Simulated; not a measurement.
# The vacancy V_Br in CsBr (Pm-3m) at charge −1

Wanted: the geometry of V_Br at charge −1 in CsBr (Pm-3m), and the states that it brings. We take a cell of 54 host atoms with 1 Br taken out.

Main program and level: unnamed code; plane-wave PAW DFT, PBEsol and r2SCAN; relaxation and single points of a defect supercell at fixed charge in a uniform background.

### Step 1. The starting structure

The cell holds 53 atoms: 27 Cs and 26 Br. Its edges and angles: a = 12.728 Å, b = 12.728 Å, c = 12.728 Å, α = 90.0°, β = 90.0°, γ = 90.0°. It derives from CsBr (space group Pm-3m). Nearest the centre at fractional (0.500, 0.500, 0.500): Cs52 at 3.67 Å, Cs46 at 3.67 Å, Cs34 at 3.67 Å, Cs50 at 3.67 Å, Cs28 at 3.67 Å, Cs32 at 3.67 Å, Cs44 at 3.67 Å, Cs27 at 3.67 Å. The cell carries charge −1.

As a file:

```xyz
53
Lattice="12.7279 0.0000 0.0000 0.0000 12.7279 0.0000 0.0000 0.0000 12.7279" Properties=species:S:1:pos:R:3 pbc="T T T"
Cs    0.0000    0.0000    0.0000
Br    2.1213    2.1213    2.1213
Cs    0.0000    0.0000    4.2426
Br    2.1213    2.1213    6.3640
Cs    0.0000    0.0000    8.4853
Br    2.1213    2.1213   10.6066
Cs    0.0000    4.2426    0.0000
Br    2.1213    6.3640    2.1213
Cs    0.0000    4.2426    4.2426
Br    2.1213    6.3640    6.3640
Cs    0.0000    4.2426    8.4853
Br    2.1213    6.3640   10.6066
Cs    0.0000    8.4853    0.0000
Br    2.1213   10.6066    2.1213
Cs    0.0000    8.4853    4.2426
Br    2.1213   10.6066    6.3640
Cs    0.0000    8.4853    8.4853
Br    2.1213   10.6066   10.6066
Cs    4.2426    0.0000    0.0000
Br    6.3640    2.1213    2.1213
Cs    4.2426    0.0000    4.2426
Br    6.3640    2.1213    6.3640
Cs    4.2426    0.0000    8.4853
Br    6.3640    2.1213   10.6066
Cs    4.2426    4.2426    0.0000
Br    6.3640    6.3640    2.1213
Cs    4.2426    4.2426    4.2426
Cs    4.2426    4.2426    8.4853
Br    6.3640    6.3640   10.6066
Cs    4.2426    8.4853    0.0000
Br    6.3640   10.6066    2.1213
Cs    4.2426    8.4853    4.2426
Br    6.3640   10.6066    6.3640
Cs    4.2426    8.4853    8.4853
Br    6.3640   10.6066   10.6066
Cs    8.4853    0.0000    0.0000
Br   10.6066    2.1213    2.1213
Cs    8.4853    0.0000    4.2426
Br   10.6066    2.1213    6.3640
Cs    8.4853    0.0000    8.4853
Br   10.6066    2.1213   10.6066
Cs    8.4853    4.2426    0.0000
Br   10.6066    6.3640    2.1213
Cs    8.4853    4.2426    4.2426
Br   10.6066    6.3640    6.3640
Cs    8.4853    4.2426    8.4853
Br   10.6066    6.3640   10.6066
Cs    8.4853    8.4853    0.0000
Br   10.6066   10.6066    2.1213
Cs    8.4853    8.4853    4.2426
Br   10.6066   10.6066    6.3640
Cs    8.4853    8.4853    8.4853
Br   10.6066   10.6066   10.6066
```

Known beforehand: the electronic dielectric constant, 2.98, and the static one, 12.13, from a response run on this crystal (DFPT, PBEsol) at that run's own cell.

The cell's shortest repeat is 12.7 Å.

Spin is on, and the cell's moment is fixed at 2 μB.

### Step 2. Relaxation, PBEsol

Random displacements of about 0.05 Å break the site symmetry at the start, so that the relaxation can reach a distorted minimum if there is one. Forces are taken at one point at (¼, ¼, ¼). The cell holds 1 electron more than the neutral one, with a uniform background that keeps it neutral on the whole. The moment is locked at 2 μB to get this spin state; other moments, where tried, are runs of their own.

The input, qm1_M2.relax/input.yaml:

```yaml
crystal:
  lattice:
    - [4.24264393, 0.0, 0.0]
    - [0.0, 4.24264393, 0.0]
    - [0.0, 0.0, 4.24264393]
  atoms:
    - { symbol: Cs, position: [0.0, 0.0, 0.0] }
    - { symbol: Br, position: [0.5, 0.5, 0.5] }
  supercell: [3, 3, 3]
  defects: [{ vacancy: 27 }]
total_charge: -1
basis:
  ecutwfc: 420
  xc_grid: 2
hamiltonian:
  xc: pbesol
  pseudopotentials: { kind: paw, paw: { folder: soft_1 }, xc_functional: pbe }
kpoints:
  mp_grid: { grid: [1, 1, 1], shift: [0.25, 0.25, 0.25] }
magnetization:
  spin_polarized: true
  initial_magnetization: 2
  spin_locking: { lock_magnetization: hard }
scf:
  occupations: { method: fixed }
  max_iter: 60
output:
  forces: true
  charged_corrections: { epsilon: 2.98, static_epsilon: 12.13 }
relax:
  f_tol: 0.02
  max_steps: 80
  random_displacement: { amplitude: 0.05, seed: 9088 }
checkpoint:
  write: "../qm1_M2.relax.run"
  compress: false
  write_wavefunctions: true
  write_every: 100000
```

Run with:

```console
> dft run input.yaml --threads 4 --pin off --max-ram 15073MiB --backend cpu --events-out ev --progress --plain --runs-dir out
```

Numbers of over 12 decimals in the logs are rounded to 6 here.

Output:

```text
[... repeated set-up lines and file paths are left out, and long positions are rounded to six places ...]
Engine: dft, aarch64-unknown-linux-gnu
Pseudopotentials: kind: paw
Pseudopotential: Cs, paw, valence charge 9, recommended cutoff 420 eV (normal), soft_1/Cs.paw
Pseudopotential: Br, paw, valence charge 7, recommended cutoff 420 eV (normal), soft_1/Br.paw
Functional definition: PBEsol
  exchange = pbesol_x
  correlation = pbesol_c
Crystal: 53 atoms, lattice volume = 2061.928 Å³
Basis set: ecut = 420 eV, 40339 PW (Γ), exchange–correlation on 180×180×180 points (8 copies of the dense FFT grid, shifted against one another)
Bands: 267, of which v1, the nominal top of the filled ones, is band 213 counted from 1 (212 counted from 0)
Symmetry: 1 space group operations
k-points: 1
Non-local potential: Cs, projectors of the file, l = 0: 3, l = 1: 2, l = 2: 2, l = 3: 2
Non-local potential: Br, projectors of the file, l = 0: 2, l = 1: 2, l = 2: 2
PAW form: soft (Blöchl's): semilocal exchange-correlation on the pseudo side does not see the compensation charge
PAW frozen core: Cs, regenerated for the run's functional, and the local potential with it (the file was generated under x = pbe(κ = 0.804, μ = 0.219515), c = pbe(β = 0.066725))
PAW frozen core: Br, regenerated for the run's functional, and the local potential with it (the file was generated under x = pbe(κ = 0.804, μ = 0.219515), c = pbe(β = 0.066725))
PAW one-centre angular grid: Cs, 194 points (default); XC on 64 Gauss nodes
PAW one-centre angular grid: Br, 110 points (default); XC on 64 Gauss nodes
Initial density: superposition of atomic densities (chi_scale 0.1, normalization cell, long waves kept (reshape's long-wave potential 0.21 eV rms))
Starting moments: Σ|m| = 2 μB on 53 of 53 sites
Initial wavefunctions: pseudopotential atomic-orbital guess
Functional: x = pbesol(κ = 0.804, μ = 0.123457), c = pbesol(β = 0.046)
SCF iter   1: F=—  HF=-222067.530720 eV  |F-HF|=—  |Δ(HF+E_count)|=         —  Δρ=1.53e-2 (↑1.53e-2 ↓1.48e-2)  dr2=4.29e1  dr2_m=4.36e-2  M=2.000 μB ∫|m|=2.016 μB  β_m=0.30  ethr=3.10e-3  ⟨swp⟩=10.0  Hψ=1610  notcnv=2  defer=102
preconditioner: auto → Resta (q_TF=auto, 2.098 Å⁻¹)  ε∞=3.2  [insulator: Δε(μ)=0.017 eV  Ē_g=9.800 eV  n_scr=340 (ndim 8)  ℏωp=14.6 eV  f_vac=0.001  ε∞_Penn≈3.2]
spin=Collinear: Resta preconditioning applied to the charge; magnetization (m = ρ↑ − ρ↓) channel mixes plain (no charge-response kernel on spin).
SCF iter   2: F=—  HF=-222057.846330 eV  |F-HF|=—  |Δ(HF+E_count)|=    9.68e0  Δρ=8.85e-3 (↑8.85e-3 ↓8.54e-3)  dr2=1.47e1  dr2_m=1.93e-2  M=2.000 μB ∫|m|=2.013 μB  β_m=0.50  ethr=3.10e-3  ⟨swp⟩=7.5  Hψ=799  notcnv=0  defer=102
SCF iter   3: F=—  HF=-222052.709346 eV  |F-HF|=—  |Δ(HF+E_count)|=    5.14e0  Δρ=1.92e-3 (↑1.82e-3 ↓1.92e-3)  dr2=4.66e-1  dr2_m=2.97e-3  M=2.000 μB ∫|m|=2.035 μB  β_m=0.70  ethr=3.10e-3  ⟨swp⟩=7.0  Hψ=892  notcnv=0  defer=101
SCF iter   4: F=—  HF=-222052.615984 eV  |F-HF|=—  |Δ(HF+E_count)|=   9.34e-2  Δρ=6.05e-4 (↑6.05e-4 ↓5.62e-4)  dr2=4.59e-2  dr2_m=2.58e-4  M=2.000 μB ∫|m|=2.026 μB  β_m=0.77  ethr=1.09e-4  ⟨swp⟩=6.5  Hψ=907  notcnv=0  defer=104
SCF iter   5: F=—  HF=-222052.629024 eV  |F-HF|=—  |Δ(HF+E_count)|=   1.30e-2  Δρ=1.96e-4 (↑1.96e-4 ↓1.55e-4)  dr2=2.60e-3  dr2_m=1.31e-4  M=2.000 μB ∫|m|=2.034 μB  β_m=0.85  ethr=1.08e-5  ⟨swp⟩=5.5  Hψ=809  notcnv=0  defer=104
SCF iter   6: F=—  HF=-222052.638792 eV  |F-HF|=—  |Δ(HF+E_count)|=   9.77e-3  Δρ=6.71e-5 (↑6.71e-5 ↓4.30e-5)  dr2=4.08e-4  dr2_m=1.81e-5  M=2.000 μB ∫|m|=2.034 μB  β_m=0.92  ethr=6.09e-7  ⟨swp⟩=5.5  Hψ=881  notcnv=0  defer=104
SCF iter   7: F=—  HF=-222052.639572 eV  |F-HF|=—  |Δ(HF+E_count)|=   7.80e-4  Δρ=2.82e-5 (↑2.82e-5 ↓9.89e-6)  dr2=7.81e-5  dr2_m=2.85e-6  M=2.000 μB ∫|m|=2.035 μB  β_m=0.96  ethr=9.57e-8  ⟨swp⟩=3.0  Hψ=837  notcnv=0  defer=104
SCF iter   8: F=—  HF=-222052.639623 eV  |F-HF|=—  |Δ(HF+E_count)|=   5.05e-5  Δρ=2.07e-5 (↑2.07e-5 ↓5.22e-6)  dr2=3.82e-5  dr2_m=1.54e-6  M=2.000 μB ∫|m|=2.035 μB  β_m=0.98  ethr=1.83e-8  ⟨swp⟩=4.5  Hψ=989  notcnv=0  defer=104
SCF iter   9: F=—  HF=-222052.639663 eV  |F-HF|=—  |Δ(HF+E_count)|=   4.03e-5  Δρ=1.59e-5 (↑1.59e-5 ↓3.90e-6)  dr2=2.46e-5  dr2_m=8.29e-7  M=2.000 μB ∫|m|=2.035 μB  β_m=0.99  ethr=8.98e-9  ⟨swp⟩=2.5  Hψ=870  notcnv=0  defer=104
SCF iter  10: F=—  HF=-222052.639717 eV  |F-HF|=—  |Δ(HF+E_count)|=   5.33e-5  Δρ=6.89e-6 (↑6.89e-6 ↓3.63e-6)  dr2=5.42e-6  dr2_m=1.10e-7  M=2.000 μB ∫|m|=2.036 μB  β_m=1.00  ethr=2.35e-9  ⟨swp⟩=4.0  Hψ=1925  notcnv=0
SCF iter  11: F=-222052.639719 eV  HF=-222052.639719 eV  |F-HF|=6.69e-7  |Δ(HF+E_count)|=   2.77e-6  Δρ=2.98e-6 (↑2.98e-6 ↓1.66e-6)  dr2=1.09e-6  dr2_m=1.78e-8  M=2.000 μB ∫|m|=2.036 μB  ethr=1.27e-9  ⟨swp⟩=6.0  Hψ=1403  notcnv=0
SCF 1 converged in 11 iterations: F = -222052.639719 eV  dr2 = 1.09e-6
  greatest PAW one-centre occupation: 0.929 electrons in one spin orbital (limit 2), on the Cs atom at site 51 (counted from 0), in its partial waves of l = 0
relax step   1: F+E_penalty+E_count = -222052.63971873 eV  Δ(F+E_penalty+E_count) = +0.000e0 eV  max|allowed force component| = 9.237e-2 eV/Å  Δτ_max = 0.0000 Å  (11 SCF iters, dr2 threshold 1.00e-5 eV, accepted)
[... the SCF cycles and remarks between the steps are left out from here to the last step ...]
relax step   2: F+E_penalty+E_count = -222052.69632515 eV  Δ(F+E_penalty+E_count) = -5.661e-2 eV  max|allowed force component| = 5.224e-2 eV/Å  Δτ_max = 0.0283 Å  (10 SCF iters, dr2 threshold 5.33e-7 eV, accepted)
SCF iter   1: F=—  HF=-222052.731424 eV  |F-HF|=—  |Δ(HF+E_count)|=         —  Δρ=4.05e-4 (↑4.04e-4 ↓4.05e-4)  dr2=2.68e-2  dr2_m=2.20e-5  M=2.000 μB ∫|m|=2.035 μB  β_m=0.30  ethr=1.24e-4  ⟨swp⟩=6.0  Hψ=1230  notcnv=0  defer=104
SCF iter   2: F=—  HF=-222052.726840 eV  |F-HF|=—  |Δ(HF+E_count)|=   4.58e-3  Δρ=2.66e-4 (↑2.64e-4 ↓2.66e-4)  dr2=1.11e-2  dr2_m=1.17e-5  M=2.000 μB ∫|m|=2.035 μB  β_m=0.57  ethr=6.28e-6  ⟨swp⟩=2.0  Hψ=576  notcnv=0  defer=104
SCF iter   3: F=—  HF=-222052.723811 eV  |F-HF|=—  |Δ(HF+E_count)|=   3.03e-3  Δρ=4.35e-5 (↑4.35e-5 ↓4.28e-5)  dr2=2.05e-4  dr2_m=8.60e-7  M=2.000 μB ∫|m|=2.034 μB  β_m=0.77  ethr=2.62e-6  ⟨swp⟩=2.0  Hψ=763  notcnv=0  defer=104
SCF iter   4: F=—  HF=-222052.723859 eV  |F-HF|=—  |Δ(HF+E_count)|=   4.80e-5  Δρ=1.16e-5 (↑1.16e-5 ↓9.53e-6)  dr2=2.34e-5  dr2_m=1.80e-7  M=2.000 μB ∫|m|=2.034 μB  β_m=0.80  ethr=4.81e-8  ⟨swp⟩=5.0  Hψ=950  notcnv=0  defer=101
SCF iter   5: F=—  HF=-222052.723338 eV  |F-HF|=—  |Δ(HF+E_count)|=   5.20e-4  Δρ=6.36e-6 (↑6.36e-6 ↓3.32e-6)  dr2=4.13e-6  dr2_m=9.71e-8  M=2.000 μB ∫|m|=2.034 μB  β_m=0.90  ethr=5.48e-9  ⟨swp⟩=2.5  Hψ=778  notcnv=0  defer=97
SCF iter   6: F=—  HF=-222052.723341 eV  |F-HF|=—  |Δ(HF+E_count)|=   2.97e-6  Δρ=4.31e-6 (↑4.31e-6 ↓1.19e-6)  dr2=1.84e-6  dr2_m=5.61e-8  M=2.000 μB ∫|m|=2.034 μB  β_m=0.95  ethr=9.70e-10  ⟨swp⟩=3.5  Hψ=762  notcnv=0  defer=97
SCF iter   7: F=—  HF=-222052.723344 eV  |F-HF|=—  |Δ(HF+E_count)|=   2.33e-6  Δρ=3.03e-6 (↑3.03e-6 ↓9.50e-7)  dr2=9.12e-7  dr2_m=2.71e-8  M=2.000 μB ∫|m|=2.034 μB  β_m=0.97  ethr=4.33e-10  ⟨swp⟩=2.5  Hψ=866  notcnv=0  defer=97
SCF iter   8: F=—  HF=-222052.723346 eV  |F-HF|=—  |Δ(HF+E_count)|=   1.93e-6  Δρ=1.99e-6 (↑1.99e-6 ↓7.24e-7)  dr2=4.17e-7  dr2_m=1.14e-8  M=2.000 μB ∫|m|=2.034 μB  β_m=0.99  ethr=2.14e-10  ⟨swp⟩=3.0  Hψ=990  notcnv=0  defer=98
SCF iter   9: F=—  HF=-222052.723346 eV  |F-HF|=—  |Δ(HF+E_count)|=   5.86e-7  Δρ=1.48e-6 (↑1.48e-6 ↓4.20e-7)  dr2=2.23e-7  dr2_m=6.39e-9  M=2.000 μB ∫|m|=2.034 μB  β_m=0.99  ethr=9.79e-11  ⟨swp⟩=2.5  Hψ=866  notcnv=0  defer=98
iter 10 did not close the SCF: its close was put off for a magnetic moment that had not settled (scf_convergence_deferred on its scf_iter line)
SCF iter  10: F=-222052.723347 eV  HF=-222052.723347 eV  |F-HF|=1.20e-8  |Δ(HF+E_count)|=   5.38e-7  Δρ=7.43e-7 (↑7.43e-7 ↓3.36e-7)  dr2=5.90e-8  dr2_m=1.56e-9  M=2.000 μB ∫|m|=2.034 μB  β_m=1.00  ethr=2.35e-11  ⟨swp⟩=4.5  Hψ=1961  notcnv=0
SCF iter  11: F=-222052.723347 eV  HF=-222052.723347 eV  |F-HF|=9.60e-10  |Δ(HF+E_count)|=   8.34e-8  Δρ=2.85e-7 (↑2.85e-7 ↓1.88e-7)  dr2=1.09e-8  dr2_m=1.73e-10  M=2.000 μB ∫|m|=2.034 μB  ethr=1.38e-11  ⟨swp⟩=3.5  Hψ=1682  notcnv=0
SCF 3 converged in 11 iterations: F = -222052.723347 eV  dr2 = 1.09e-8
relax step   3: F+E_penalty+E_count = -222052.72334693 eV  Δ(F+E_penalty+E_count) = -2.702e-2 eV  max|allowed force component| = 5.134e-3 eV/Å  Δτ_max = 0.0344 Å  (11 SCF iters, accepted)
NSCF: frozen V_eff on 1 k-points
the search or the solves at the SCF's close seem to have found levels that the self-consistency loop had missed (the run counts 1). By its estimate they hold under 1e-12 electrons; where the run keeps them, the occupations were computed again with them
SCF converged after 11 iterations
Stability checked in part: among states of this total moment the steps that led to this state did not find it unstable. No probe was made; neither looks for a lower state of another moment (fixed_total_moment; see scf.lower_state_search)
Magnetization: 2.0000 μB (214.0000 up, 212.0000 down)
Absolute magnetization: 2.0331 μB (∫|ρ↑−ρ↓|, with the PAW one-centre terms)
Spin contamination: 0.0009 ħ² per cell (⟨S²⟩ above its minimum at these occupations)
Per-site moments (μB) at R_I (Å): [(0.00826565, 1.511222), (0.00729495, 1.513314), (0.00749795, 1.514725), [... 50 left out ...]
Free energy (F): -222052.723347 eV
Harris-Foulkes:  -222052.723347 eV  (|F-HF|=9.60e-10)
Internal energy: -222052.723347 eV  (E = F + TS)
E sigma→0 (E₀):  -222052.723347 eV
Fermi energy:    7.952467 (↑ 8.139779, ↓ 3.060039) eV
--- Per-component energies (eV) ---
  E_band       = -1495.953941
  E_kinetic    = 7353.773459
  E_local      = -10416.204461  (includes V_loc(G=0)·N_el)
  E_nonlocal   = 1994.154899
  E_hartree    = 3265.599915
  E_xc         = -9912.734903
  E_vxc        = -6596.053428  (∫ρ·V_xc dr)
  E_paw        = -193377.690666  (= ΣΔE_a)
  E_vpaw       = -362.824397  (= ΣTr[D̂ρ^β])
  E_aug_tail   = -0.000128  (compensation charges beyond the density's cutoff)
  E_ewald      = -20965.912933
  E_core_change = 6.291471  (= ΣΔE_core)
  E_smearing   = -0.000000  (= −TS)
  E_closure    = -0.000000  (closes the sum)
  E_deformation_potential = -11.652822  (in the stress; not in F)
  Σ components = -222052.723347   (vs F -222052.723347, Δ=0.00e0)
--- Forces (eV/Å), atoms counted from 1 ---
  atom   1  Cs     0.00094403     0.00126948     0.00202474
  atom   2  Br    -0.00296635    -0.00003252     0.00036222
  [... 19 atoms left out ...]
  atom  22  Br     0.00192734     0.00247038     0.00103907
  [... 4 atoms left out ...]
  atom  27  Cs     0.00029359     0.00073719     0.00309059
  atom  28  Cs    -0.00207826     0.00258788    -0.00211577
  [... 3 atoms left out ...]
  atom  32  Cs    -0.00192354     0.00232373    -0.00062264
  [... 1 atom left out ...]
  atom  34  Cs     0.00144204     0.00190659     0.00019295
  [... 9 atoms left out ...]
  atom  44  Cs    -0.00446553    -0.00026312    -0.00184310
  atom  45  Br    -0.00223519    -0.00068501    -0.00107860
  atom  46  Cs    -0.00046100    -0.00143508     0.00047382
  [... 3 atoms left out ...]
  atom  50  Cs     0.00070446    -0.00175044    -0.00100470
  [... 1 atom left out ...]
  atom  52  Cs     0.00087395    -0.00166722     0.00144226
  [... 1 atom left out ...]
  max |Σ_I F_I| component: 7.68e-6 eV/Å
--- Charged-cell corrections in eV (Makov–Payne, q = -1.000 e, ε = 12.130) ---
  F (periodic)     = -222052.723347  (uncorrected; the corrections below are reported, never added to it)
  E_corr1          = +0.132315  (monopole, q²α_M/2εL)
  F Makov-Payne    = -222052.591032  (F + E_corr1; no measured alignment; for a localised charge, not one spread in a band: unchecked)
  no potential alignment in this run, which stands beside a crystal: run the host's input off dft write-host-input, and read the two finished runs by dft place-levels (neither reads a slab, a wire or a sheet, whose cell leaves a vacuum)
--- Band table (eV) ---
  k-point 0 ↑: bands = ["-16.5518", "-16.5289", "-16.5272", "-16.5201", [... 259 left out ...] "9.9651", "9.9678", "9.9833", "9.9923"]
  k-point 0 ↓: bands = ["-16.5447", "-16.5219", "-16.5209", "-16.5121", [... 259 left out ...] "10.0062", "10.0069", "10.0313", "10.0418"]
--- Relaxed structure (3 steps of the walk, 3 accepted, 0 SCFs on fresh bases) ---
  F+E_penalty+E_count = -222052.72334693 eV   max|allowed force component| = 5.134e-3 eV/Å
  atoms:
    - { symbol: Cs, position: [-0.000215, -0.000232, -0.000320] }
    - { symbol: Br, position: [0.166250, 0.166126, 0.166392] }
    [... 19 atoms left out ...]
    - { symbol: Br, position: [0.499787, 0.167156, 0.499903] }
    [... 4 atoms left out ...]
    - { symbol: Cs, position: [0.333401, 0.333371, 0.332778] }
    - { symbol: Cs, position: [0.332749, 0.332376, 0.666486] }
    [... 3 atoms left out ...]
    - { symbol: Cs, position: [0.332825, 0.666598, 0.333529] }
    [... 1 atom left out ...]
    - { symbol: Cs, position: [0.332777, 0.666643, 0.666820] }
    [... 9 atoms left out ...]
    - { symbol: Cs, position: [0.666972, 0.333003, 0.333404] }
    - { symbol: Br, position: [0.832551, 0.499964, 0.500140] }
    - { symbol: Cs, position: [0.666799, 0.333323, 0.666604] }
    [... 3 atoms left out ...]
    - { symbol: Cs, position: [0.666968, 0.667256, 0.333670] }
    [... 1 atom left out ...]
    - { symbol: Cs, position: [0.666161, 0.666610, 0.666941] }
    [... 1 atom left out ...]
```

Wall time 3.5 min (4 threads of Arm Neoverse V2, shared host); peak memory 5.4 GiB.

Step by step:

```
step  energy less that of the first step (eV)  largest force component (eV/Å)
   1                                   0.0000                          0.0924
   2                                  -0.0566                          0.0522
   3                                  -0.0836                          0.0051
```

The atoms that moved most (Å, from the sites as typed, ahead of the random displacement, the mean shift of all atoms taken out):

```
atom      dx      dy      dz  length
Cs50   0.007   0.009   0.004   0.012
Cs28  -0.004  -0.011  -0.002   0.012
Br26   0.003   0.007   0.009   0.012
Br10   0.011   0.003   0.000   0.012
Br33  -0.004  -0.011   0.001   0.012
Br53   0.005   0.008   0.000   0.009
Br20   0.009   0.003  -0.001   0.009
 Cs9   0.008  -0.002   0.001   0.009
```

The largest force component ends at 0.0051 eV/Å, within the tolerance of 0.02 eV/Å. The energy fell by 0.08 eV, counted from the randomly displaced start.

Neighbours of the ideal centre at the end:

```
atom  distance (Å)
Cs52         3.672
Cs46         3.675
Cs32         3.676
Cs27         3.678
Cs50         3.678
Cs44         3.678
Cs34         3.679
Cs28         3.684
```

(Part 1 of 2 ends here.)

[Logs are printed without paths, hosts, clocks, repeated set-up lines and the standing remarks that a program may print on its own settings, such as how far it seeks lower states.]

[Hosts, paths, dates, database ids (printed as entryN), source tags and the programs' standing remarks are cut or masked in the printed files.]

[A defect's name tells the site on which it was built; relaxed atoms can leave that site.]

[For some hosts the program warned that the k-mesh of the response run may be too coarse for force constants and the static dielectric constant; such warnings are not shown here.]
